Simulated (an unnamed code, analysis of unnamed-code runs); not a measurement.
## NiSO4 (Cmcm): does an added hole stay on Ni?

Question: does an added hole stay on the Ni atom where it is started in NiSO4 (Cmcm), and if so, how high is the barrier for a hop to another Ni site nearby? Model: a cell of 48 host atoms.

Calculated with the unnamed code; plane-wave PAW DFT, PBEsol+U; relaxation of all atoms of a supercell at fixed charge in a uniform background; PAW set soft_1.

### 1. The structure

The cell holds 48 atoms: 8 Ni, 8 S and 32 O. Cell: a = 10.093 Å, b = 8.158 Å, c = 9.408 Å, α = 69.7°, β = 49.3°, γ = 61.0°. It derives from NiSO4 (space group Cmcm). Nearest the centre at fractional (0.250, 0.750, 0.500): O45 at 1.33 Å, O38 at 1.33 Å, S13 at 2.19 Å, S10 at 2.19 Å, O29 at 2.32 Å, O26 at 2.32 Å, Ni2 at 2.35 Å, Ni4 at 2.35 Å.

Hubbard terms: Ni d 4.5 eV. They were chosen, not fitted, to curb self-interaction in the shells named, the trial site's among them. The two sites are Ni4 and Ni2. The cell's shortest repeat is 8.2 Å. The host's moments were started antiferromagnetic in the unit cell, high spin; both sites carry the same spin direction.

### 2. The cell without the carrier

The neutral cell is relaxed first, from small random displacements, so that bond lengths and moments with the carrier can be set beside those of a relaxed cell without it.

The input, neutral.relax/input.yaml:

```yaml
crystal:
  lattice:
    - [0.0, 7.86845165, 6.32186744]
    - [5.15690987, 1.2e-07, 6.32186729]
    - [5.15690987, 7.86845153, 1.6e-07]
  atoms:
    - { symbol: Ni, position: [0.0, 0.0, 0.0], spin: 2.0 }
    - { symbol: Ni, position: [0.0, 0.0, 0.5], spin: 2.0 }
    - { symbol: Ni, position: [0.5, 0.5, 0.0], spin: 2.0 }
    - { symbol: Ni, position: [0.5, 0.5, 0.5], spin: 2.0 }
    - { symbol: Ni, position: [0.25, 0.25, 0.25], spin: -2.0 }
    - { symbol: Ni, position: [0.25, 0.25, 0.75], spin: -2.0 }
    - { symbol: Ni, position: [0.75, 0.75, 0.25], spin: -2.0 }
    - { symbol: Ni, position: [0.75, 0.75, 0.75], spin: -2.0 }
    - { symbol: S, position: [0.050324, 0.699676, 0.300324] }
    - { symbol: S, position: [0.050324, 0.699676, 0.800324] }
    - { symbol: S, position: [0.550324, 0.199676, 0.300324] }
    - { symbol: S, position: [0.550324, 0.199676, 0.800324] }
    - { symbol: S, position: [0.449676, 0.800324, 0.199676] }
    - { symbol: S, position: [0.449676, 0.800324, 0.699676] }
    - { symbol: S, position: [0.949676, 0.300324, 0.199676] }
    - { symbol: S, position: [0.949676, 0.300324, 0.699676] }
    - { symbol: O, position: [0.011115, 0.238885, 0.023962] }
    - { symbol: O, position: [0.011115, 0.238885, 0.523962] }
    - { symbol: O, position: [0.511115, 0.738885, 0.023962] }
    - { symbol: O, position: [0.511115, 0.738885, 0.523962] }
    - { symbol: O, position: [0.488885, 0.261115, 0.476038] }
    - { symbol: O, position: [0.488885, 0.261115, 0.976038] }
    - { symbol: O, position: [0.988885, 0.761115, 0.476038] }
    - { symbol: O, position: [0.988885, 0.761115, 0.976038] }
    - { symbol: O, position: [0.226038, 0.523962, 0.238885] }
    - { symbol: O, position: [0.226038, 0.523962, 0.738885] }
    - { symbol: O, position: [0.726038, 0.023962, 0.238885] }
    - { symbol: O, position: [0.726038, 0.023962, 0.738885] }
    - { symbol: O, position: [0.273962, 0.976038, 0.261115] }
    - { symbol: O, position: [0.273962, 0.976038, 0.761115] }
    - { symbol: O, position: [0.773962, 0.476038, 0.261115] }
    - { symbol: O, position: [0.773962, 0.476038, 0.761115] }
    - { symbol: O, position: [0.097219, 0.348071, 0.151929] }
    - { symbol: O, position: [0.097219, 0.348071, 0.651929] }
    - { symbol: O, position: [0.597219, 0.848071, 0.151929] }
    - { symbol: O, position: [0.597219, 0.848071, 0.651929] }
    - { symbol: O, position: [0.098071, 0.847219, 0.152781] }
    - { symbol: O, position: [0.098071, 0.847219, 0.652781] }
    - { symbol: O, position: [0.598071, 0.347219, 0.152781] }
    - { symbol: O, position: [0.598071, 0.347219, 0.652781] }
    - { symbol: O, position: [0.402781, 0.151929, 0.348071] }
    - { symbol: O, position: [0.402781, 0.151929, 0.848071] }
    - { symbol: O, position: [0.902781, 0.651929, 0.348071] }
    - { symbol: O, position: [0.902781, 0.651929, 0.848071] }
    - { symbol: O, position: [0.401929, 0.652781, 0.347219] }
    - { symbol: O, position: [0.401929, 0.652781, 0.847219] }
    - { symbol: O, position: [0.901929, 0.152781, 0.347219] }
    - { symbol: O, position: [0.901929, 0.152781, 0.847219] }
basis:
  ecutwfc: 420
  xc_grid: 2
hamiltonian:
  xc: pbesol
  hubbard:
    sites: [{ species: Ni, l: d, u_eff: 4.5 }]
    projectors: ortho-atomic
  pseudopotentials: { kind: paw, paw: { folder: soft_1 }, xc_functional: pbe }
kpoints:
  mp_grid: { grid: [1, 1, 1] }
magnetization:
  spin_polarized: true
  initial_magnetization: 0
  spin_locking: { lock_magnetization: hard }
scf:
  occupations: { method: fermi_dirac, width: 0.01 }
  max_iter: 120
  lower_state_search: "off"
output:
  forces: true
relax:
  f_tol: 0.02
  max_steps: 70
  random_displacement: { amplitude: 0.04, seed: 6982 }
checkpoint:
  write: "../neutral.relax.run"
  compress: false
  write_wavefunctions: true
  write_every: 100000
```

Launch:

```sh
> dft run input.yaml --threads 8 --pin off --max-ram 18841MiB --backend cpu --events-out ev --progress --plain --runs-dir out
```

Numbers of over 12 decimals in the logs are rounded to 6 here.

Log:

```text
[... repeated set-up lines and file paths are left out, and long positions are rounded to six places ...]
Engine: dft, aarch64-unknown-linux-gnu
Pseudopotentials: kind: paw
Pseudopotential: Ni, paw, valence charge 18, recommended cutoff 420 eV (normal), soft_1/Ni.paw
Pseudopotential: S, paw, valence charge 6, recommended cutoff 420 eV (normal), soft_1/S.paw
Pseudopotential: O, paw, valence charge 6, recommended cutoff 420 eV (normal), soft_1/O.paw
Functional definition: PBEsol
  exchange = pbesol_x
  correlation = pbesol_c
Crystal: 48 atoms, lattice volume = 513.043 Å³
Basis set: ecut = 420 eV, 10043 PW (Γ), exchange–correlation on 144×120×128 points (8 copies of the dense FFT grid, shifted against one another)
Bands: 240, of which v1, the nominal top of the filled ones, is band 192 counted from 1 (191 counted from 0)
Symmetry: 1 space group operations
k-points: 1
Non-local potential: Ni, projectors of the file, l = 0: 3, l = 1: 2, l = 2: 3, l = 3: 1
Non-local potential: S, projectors of the file, l = 0: 2, l = 1: 2, l = 2: 1
Non-local potential: O, projectors of the file, l = 0: 2, l = 1: 2, l = 2: 1
PAW form: soft (Blöchl's): semilocal exchange-correlation on the pseudo side does not see the compensation charge
PAW frozen core: Ni, regenerated for the run's functional, and the local potential with it (the file was generated under x = pbe(κ = 0.804, μ = 0.219515), c = pbe(β = 0.066725))
PAW frozen core: S, regenerated for the run's functional, and the local potential with it (the file was generated under x = pbe(κ = 0.804, μ = 0.219515), c = pbe(β = 0.066725))
[...]
atom  23  O     -0.00045904    -0.00060253     0.00049840
  [... 2 atoms left out ...]
  atom  26  O      0.00032441     0.00090464    -0.00057724
  [... 2 atoms left out ...]
  atom  29  O     -0.00005676     0.00232315    -0.00046040
  [... 8 atoms left out ...]
  atom  38  O     -0.00085050    -0.00053709    -0.00147072
  [... 6 atoms left out ...]
  atom  45  O     -0.00050214    -0.00114516    -0.00015675
[...]
max |Σ_I F_I| component: 8.61e-5 eV/Å
--- Band table (eV) ---
  k-point 0 ↑: bands = ["-97.3095", "-97.3089", "-97.3087", "-97.3086", [... 232 left out ...] "16.5913", "16.5919", "16.6572", "16.6701"]
  k-point 0 ↓: bands = ["-97.3094", "-97.3091", "-97.3088", "-97.3084", [... 232 left out ...] "16.5918", "16.5921", "16.6573", "16.6701"]
Occupation matrices written to <dir>
--- Relaxed structure (5 steps of the walk, 5 accepted, 0 SCFs on fresh bases) ---
  F+E_penalty+E_count = -71434.51570014 eV   max|allowed force component| = 3.895e-3 eV/Å
  atoms:
    - { symbol: Ni, position: [0.000116, -0.000895, 4.354546974621895e-5] }
    - { symbol: Ni, position: [6.715017922162981e-5, -0.000856, 0.500061] }
    [... 1 atom left out ...]
    - { symbol: Ni, position: [0.500122, 0.499083, 0.500035] }
[...]
- { symbol: S, position: [0.050427, 0.698790, 0.800390] }
[...]
- { symbol: S, position: [0.449670, 0.799458, 0.199756] }
[...]
- { symbol: O, position: [0.511181, 0.737975, 0.524270] }
[...]
- { symbol: O, position: [0.989039, 0.760124, 0.475912] }
[...]
- { symbol: O, position: [0.225932, 0.523302, 0.738961] }
    [... 2 atoms left out ...]
    - { symbol: O, position: [0.274184, 0.974962, 0.261068] }
    [... 8 atoms left out ...]
    - { symbol: O, position: [0.098230, 0.846342, 0.652891] }
    [... 6 atoms left out ...]
    - { symbol: O, position: [0.401837, 0.651954, 0.347312] }
    [... 3 atoms left out ...]
[key lines of the parts left out:]
SCF converged after 2 iterations
Magnetization: 0.0000 μB (192.0000 up, 192.0000 down)
Free energy (F): -71434.515700 eV
Fermi energy:    7.667255 (↑ 7.667242, ↓ 7.667269) eV
```

It took 18 s on 8 threads of Arm Neoverse V2, shared host; peak memory 1.1 GiB.

The largest displacement from an ideal site is 0.002 Å.

### 3. The hole on the first site

The nearest neighbour or neighbours of the site start displaced and the site's starting moment is changed by the carrier's spin, since a carrier doesn't trap itself in the undistorted lattice.

The input, A.relax/input.yaml:

```yaml
crystal:
  lattice:
    - [0.0, 7.86845165, 6.32186744]
    - [5.15690987, 1.2e-07, 6.32186729]
    - [5.15690987, 7.86845153, 1.6e-07]
  atoms:
    - { symbol: Ni, position: [0.000116, -0.000895, 4.4e-05], spin: 2.0 }
    - { symbol: Ni, position: [6.7e-05, -0.000856, 0.500061], spin: 2.0 }
    - { symbol: Ni, position: [0.500089, 0.499031, 6.5e-05], spin: 2.0 }
    - { symbol: Ni, position: [0.500122, 0.499083, 0.500035], spin: 3.0 }
    - { symbol: Ni, position: [0.250066, 0.249118, 0.250049], spin: -2.0 }
    - { symbol: Ni, position: [0.250134, 0.249103, 0.750032], spin: -2.0 }
    - { symbol: Ni, position: [0.750062, 0.749102, 0.250058], spin: -2.0 }
    - { symbol: Ni, position: [0.750102, 0.749055, 0.750123], spin: -2.0 }
    - { symbol: S, position: [0.050404, 0.698794, 0.300404] }
    - { symbol: S, position: [0.050427, 0.69879, 0.80039] }
    - { symbol: S, position: [0.550361, 0.198755, 0.300419] }
    - { symbol: S, position: [0.550466, 0.198706, 0.800393] }
    - { symbol: S, position: [0.44967, 0.799458, 0.199756] }
    - { symbol: S, position: [0.449774, 0.799359, 0.699775] }
    - { symbol: S, position: [0.949777, 0.299467, 0.199692] }
    - { symbol: S, position: [0.94981, 0.299461, 0.699697] }
    - { symbol: O, position: [0.011172, 0.238054, 0.024207] }
    - { symbol: O, position: [0.011154, 0.238101, 0.524212] }
    - { symbol: O, position: [0.51109, 0.738047, 0.024262] }
    - { symbol: O, position: [0.510725, 0.726567, 0.523074] }
    - { symbol: O, position: [0.48953, 0.271499, 0.477083] }
    - { symbol: O, position: [0.489067, 0.260047, 0.975916] }
    - { symbol: O, position: [0.989039, 0.760124, 0.475912] }
    - { symbol: O, position: [0.989042, 0.760145, 0.97589] }
    - { symbol: O, position: [0.225906, 0.523311, 0.238961] }
    - { symbol: O, position: [0.238992, 0.522106, 0.727553] }
    - { symbol: O, position: [0.725888, 0.023307, 0.238897] }
    - { symbol: O, position: [0.725975, 0.023235, 0.739014] }
    - { symbol: O, position: [0.274184, 0.974962, 0.261068] }
    - { symbol: O, position: [0.2743, 0.974869, 0.761144] }
    - { symbol: O, position: [0.76121, 0.47615, 0.272466] }
    - { symbol: O, position: [0.774287, 0.474915, 0.761156] }
    - { symbol: O, position: [0.097306, 0.347322, 0.151825] }
    - { symbol: O, position: [0.097327, 0.347326, 0.65184] }
    - { symbol: O, position: [0.597151, 0.847316, 0.151989] }
    - { symbol: O, position: [0.597308, 0.847159, 0.651952] }
    - { symbol: O, position: [0.098206, 0.84636, 0.152921] }
    - { symbol: O, position: [0.09823, 0.846342, 0.652891] }
    - { symbol: O, position: [0.598105, 0.346342, 0.152956] }
    - { symbol: O, position: [0.59338, 0.353833, 0.645325] }
    - { symbol: O, position: [0.402796, 0.150923, 0.348338] }
    - { symbol: O, position: [0.402975, 0.150849, 0.848179] }
    - { symbol: O, position: [0.902894, 0.650976, 0.348192] }
    - { symbol: O, position: [0.902881, 0.650952, 0.84827] }
    - { symbol: O, position: [0.40672, 0.644382, 0.354884] }
    - { symbol: O, position: [0.401908, 0.651833, 0.847289] }
    - { symbol: O, position: [0.901915, 0.151984, 0.34726] }
    - { symbol: O, position: [0.902011, 0.151921, 0.847214] }
total_charge: 1
basis:
  ecutwfc: 420
  xc_grid: 2
hamiltonian:
  xc: pbesol
  hubbard:
    sites: [{ species: Ni, l: d, u_eff: 4.5 }]
    projectors: ortho-atomic
  pseudopotentials: { kind: paw, paw: { folder: soft_1 }, xc_functional: pbe }
kpoints:
  mp_grid: { grid: [1, 1, 1] }
magnetization:
  spin_polarized: true
  initial_magnetization: 1
  spin_locking: { lock_magnetization: hard }
scf:
  occupations: { method: fermi_dirac, width: 0.01 }
  max_iter: 120
  lower_state_search: "off"
output:
  forces: true
relax:
  f_tol: 0.015
  max_steps: 70
  escape_saddle: false
checkpoint:
  write: "../A.relax.run"
  compress: false
  write_wavefunctions: true
  write_every: 100000
```

Log:

```text
[...]
Crystal: 48 atoms, lattice volume = 513.043 Å³
Basis set: ecut = 420 eV, 10043 PW (Γ), exchange–correlation on 144×120×128 points (8 copies of the dense FFT grid, shifted against one another)
Bands: 240, of which v1, the nominal top of the filled ones, is band 192 counted from 1 (191 counted from 0)
[... 1 set-up line as in the run before ...]
[...]
k-points: 1
[...]
Starting moments: Σ|m| = 17 μB on 8 of 48 sites
[...]
SCF iter   1: F=—  HF=-71566.026342 eV  |F-HF|=—  |Δ(HF+E_count)|=         —  Δρ=2.38e-1 (↑2.27e-1 ↓2.38e-1)  dr2=7.33e2  dr2_m=7.32e1  M=1.000 μB ∫|m|=1.696 μB  β_m=0.30  ethr=3.10e-3  ⟨swp⟩=6.0  Hψ=2051  notcnv=0  defer=7
[...]
spin=Collinear: Kerker preconditioning applied to the charge; magnetization (m = ρ↑ − ρ↓) channel mixes plain (no charge-response kernel on spin).
SCF iter   2: F=—  HF=-71448.805545 eV  |F-HF|=—  |Δ(HF+E_count)|=    1.17e2  Δρ=7.08e-2 (↑7.08e-2 ↓6.35e-2)  dr2=1.13e2  dr2_m=5.30e0  M=1.000 μB ∫|m|=9.136 μB  β_m=0.33  ethr=3.10e-3  ⟨swp⟩=4.0  Hψ=1193  notcnv=0  defer=79
[...]
SCF iter  21: F=-71439.914608 eV  HF=-71439.914611 eV  |F-HF|=3.55e-6  |Δ(HF+E_count)|=   2.31e-6  Δρ=2.40e-5 (↑1.61e-5 ↓2.40e-5)  dr2=5.38e-6  dr2_m=3.66e-7  M=1.000 μB ∫|m|=15.814 μB  ethr=1.47e-9  ⟨swp⟩=4.0  Hψ=1504  notcnv=0
SCF 1 converged in 21 iterations: F = -71439.914608 eV  dr2 = 5.38e-6
[...]
relax step   1: F+E_penalty+E_count = -71439.91460790 eV  Δ(F+E_penalty+E_count) = +0.000e0 eV  max|allowed force component| = 2.779e0 eV/Å  Δτ_max = 0.0000 Å  (21 SCF iters, dr2 threshold 5.63e-6 eV, accepted)
[...]
relax step   2: F+E_penalty+E_count = -71440.37903201 eV  Δ(F+E_penalty+E_count) = -4.644e-1 eV  max|allowed force component| = 1.901e0 eV/Å  Δτ_max = 0.0367 Å  (7 SCF iters, dr2 threshold 1.00e-4 eV, accepted)
relax step   3: F+E_penalty+E_count = -71440.75060587 eV  Δ(F+E_penalty+E_count) = -3.716e-1 eV  max|allowed force component| = 9.285e-2 eV/Å  Δτ_max = 0.0635 Å  (7 SCF iters, dr2 threshold 1.00e-4 eV, accepted)
relax step   4: F+E_penalty+E_count = -71440.75353403 eV  Δ(F+E_penalty+E_count) = -2.928e-3 eV  max|allowed force component| = 3.641e-2 eV/Å  Δτ_max = 0.0073 Å  (10 SCF iters, dr2 threshold 5.39e-7 eV, accepted)
relax step   5: F+E_penalty+E_count = -71440.75389540 eV  Δ(F+E_penalty+E_count) = -3.614e-4 eV  max|allowed force component| = 1.811e-2 eV/Å  Δτ_max = 0.0021 Å  (8 SCF iters, accepted)
SCF iter   1: F=—  HF=-71440.752952 eV  |F-HF|=—  |Δ(HF+E_count)|=         —  Δρ=2.13e-4 (↑2.13e-4 ↓1.38e-4)  dr2=1.93e-4  dr2_m=3.82e-5  M=1.000 μB ∫|m|=15.643 μB  β_m=0.30  ethr=6.06e-7  ⟨swp⟩=4.0  Hψ=1114  notcnv=0  defer=80
[...]
SCF iter   9: F=-71440.754071 eV  HF=-71440.754071 eV  |F-HF|=1.55e-8  |Δ(HF+E_count)|=   1.19e-7  Δρ=1.78e-6 (↑1.63e-6 ↓1.78e-6)  dr2=3.42e-8  dr2_m=1.88e-9  M=1.000 μB ∫|m|=15.644 μB  ethr=2.61e-11  ⟨swp⟩=3.0  Hψ=1862  notcnv=0
SCF 6 converged in 9 iterations: F = -71440.754071 eV  dr2 = 3.42e-8
relax step   6: F+E_penalty+E_count = -71440.75407075 eV  Δ(F+E_penalty+E_count) = -1.754e-4 eV  max|allowed force component| = 5.768e-3 eV/Å  Δτ_max = 0.0020 Å  (9 SCF iters, accepted)
NSCF: frozen V_eff on 1 k-points
[...]
SCF converged after 9 iterations
Stability checked in part: among states of this total moment the steps that led to this state did not find it unstable. No probe was made; neither looks for a lower state of another moment (fixed_total_moment; see scf.lower_state_search)
Magnetization: 1.0000 μB (192.0000 up, 191.0000 down)
Absolute magnetization: 15.6397 μB (∫|ρ↑−ρ↓|, with the PAW one-centre terms)
[...]
Per-site moments (μB) at R_I (Å): [(1.692549, 0.827705), (1.692604, 0.827759), (1.692603, 0.827756), [... 45 left out ...]
Free energy (F): -71440.754071 eV
[...]
Internal energy: -71440.754070 eV  (E = F + TS)
E sigma→0 (E₀):  -71440.754070 eV
Entropy (-TS):   -0.000001 eV (-0.000 meV/atom)
Fermi energy:    6.183368 (↑ 7.552194, ↓ 6.103185) eV
[...]
--- Forces (eV/Å), atoms counted from 1 ---
  atom   1  Ni    -0.00002922    -0.00001317     0.00000030
  atom   2  Ni     0.00006807     0.00004641    -0.00003633
  [... 1 atom left out ...]
  atom   4  Ni    -0.00019080     0.00005807     0.00010084
  [... 5 atoms left out ...]
  atom  10  S     -0.00217379    -0.00094961    -0.00122920
  [... 2 atoms left out ...]
  atom  13  S      0.00006656    -0.00145104     0.00122075
  [... 6 atoms left out ...]
  atom  20  O      0.00198540    -0.00271840    -0.00039824
  [... 2 atoms left out ...]
  atom  23  O     -0.00221733    -0.00025542    -0.00104937
  [... 2 atoms left out ...]
  atom  26  O      0.00193707     0.00257951     0.00024654
  [... 2 atoms left out ...]
  atom  29  O     -0.00212602     0.00298674     0.00140080
  [... 8 atoms left out ...]
  atom  38  O      0.00394749    -0.00286366     0.00003270
  [... 6 atoms left out ...]
  atom  45  O     -0.00020129     0.00172366    -0.00576781
  [... 3 atoms left out ...]
  max |Σ_I F_I| component: 2.98e-6 eV/Å
--- Band table (eV) ---
[...]
Occupation matrices written to <dir>
--- Relaxed structure (6 steps of the walk, 6 accepted, 0 SCFs on fresh bases) ---
  F+E_penalty+E_count = -71440.75407075 eV   max|allowed force component| = 5.768e-3 eV/Å
  atoms:
    - { symbol: Ni, position: [8.529928901515019e-5, -0.000899, 6.580274873246096e-5] }
    - { symbol: Ni, position: [8.735632427452788e-5, -0.000901, 0.500063] }
    [... 1 atom left out ...]
    - { symbol: Ni, position: [0.500082, 0.499102, 0.500069] }
    [... 5 atoms left out ...]
    - { symbol: S, position: [0.050083, 0.697966, 0.801203] }
    [... 2 atoms left out ...]
    - { symbol: S, position: [0.450026, 0.800239, 0.198927] }
    [... 6 atoms left out ...]
    - { symbol: O, position: [0.511761, 0.738436, 0.523651] }
    [... 2 atoms left out ...]
    - { symbol: O, position: [0.988443, 0.759774, 0.476453] }
    [... 2 atoms left out ...]
    - { symbol: O, position: [0.225489, 0.522684, 0.739404] }
    [... 2 atoms left out ...]
    - { symbol: O, position: [0.274591, 0.975504, 0.260705] }
    [... 8 atoms left out ...]
    - { symbol: O, position: [0.098110, 0.845841, 0.653180] }
    [... 6 atoms left out ...]
    - { symbol: O, position: [0.402146, 0.652295, 0.346878] }
    [... 3 atoms left out ...]
```

Elapsed: 24 s, on 8 threads; peak memory 1.1 GiB; 2.9 min of CPU time.

Step by step:

```
step  energy less that of the first step (eV)  largest force component (eV/Å)
   1                                   0.0000                          2.7787
   2                                  -0.4644                          1.9009
   3                                  -0.8360                          0.0929
   4                                  -0.8389                          0.0364
   5                                  -0.8393                          0.0181
   6                                  -0.8395                          0.0058
```

The atoms that moved most (Å):

```csv
atom,dx,dy,dz,length
O26,0.064,-0.013,-0.082,0.105
O20,0.064,0.013,0.082,0.105
O31,-0.064,0.014,0.081,0.104
O21,-0.064,-0.014,-0.081,0.104
O45,0.000,-0.099,0.021,0.101
O40,0.000,0.099,-0.021,0.101
O36,0.001,-0.003,0.011,0.011
O44,0.000,0.002,-0.010,0.010
```

The moves above count from the input, in which the site's nearest neighbours were already displaced; the distances below compare with the cell without the carrier.

Distances from Ni4 without and with the hole:

```
atom  without (Å)  with (Å)
 O45         2.00      2.01
 O40         2.01      2.01
 O20         2.10      2.11
 O26         2.10      2.11
 O31         2.10      2.11
 O21         2.10      2.11
```

The largest changes of the moments are 0.03 μB on O46, 0.03 μB on O38 and 0.03 μB on O47. The carrier did not stay on the chosen site.

### 4. Summary of results

```json
{
 "carrier trapped on the chosen site": "no",
 "size of the moment change on that site": "0.01 μB"
}
```

**Reading.** With PBEsol+U (4.5 eV) (Ni d 4.5 eV) the hole does not stay on the chosen Ni atom: it is spread over more than 30 atoms in effect, so no hop between such sites was computed. The magnetic order was assumed and need not be the ground state; parallel spins on neighbours help a carrier to spread. The search for lower electronic states was switched off. Another U, a hybrid or another start may give another answer. Limits: sampling at the zone centre alone can move energies of charged and open-shell states by tenths of an eV or more in cells of this size; the images are only 8.2 Å apart; gap and trapping depend on the U chosen (Ni d 4.5 eV).

[Logs are printed without paths, hosts, clocks, repeated set-up lines and the standing remarks that a program may print on its own settings, such as how far it seeks lower states.]

[Hosts, paths, dates, database ids (printed as entryN), source tags and the programs' standing remarks are cut or masked in the printed files.]
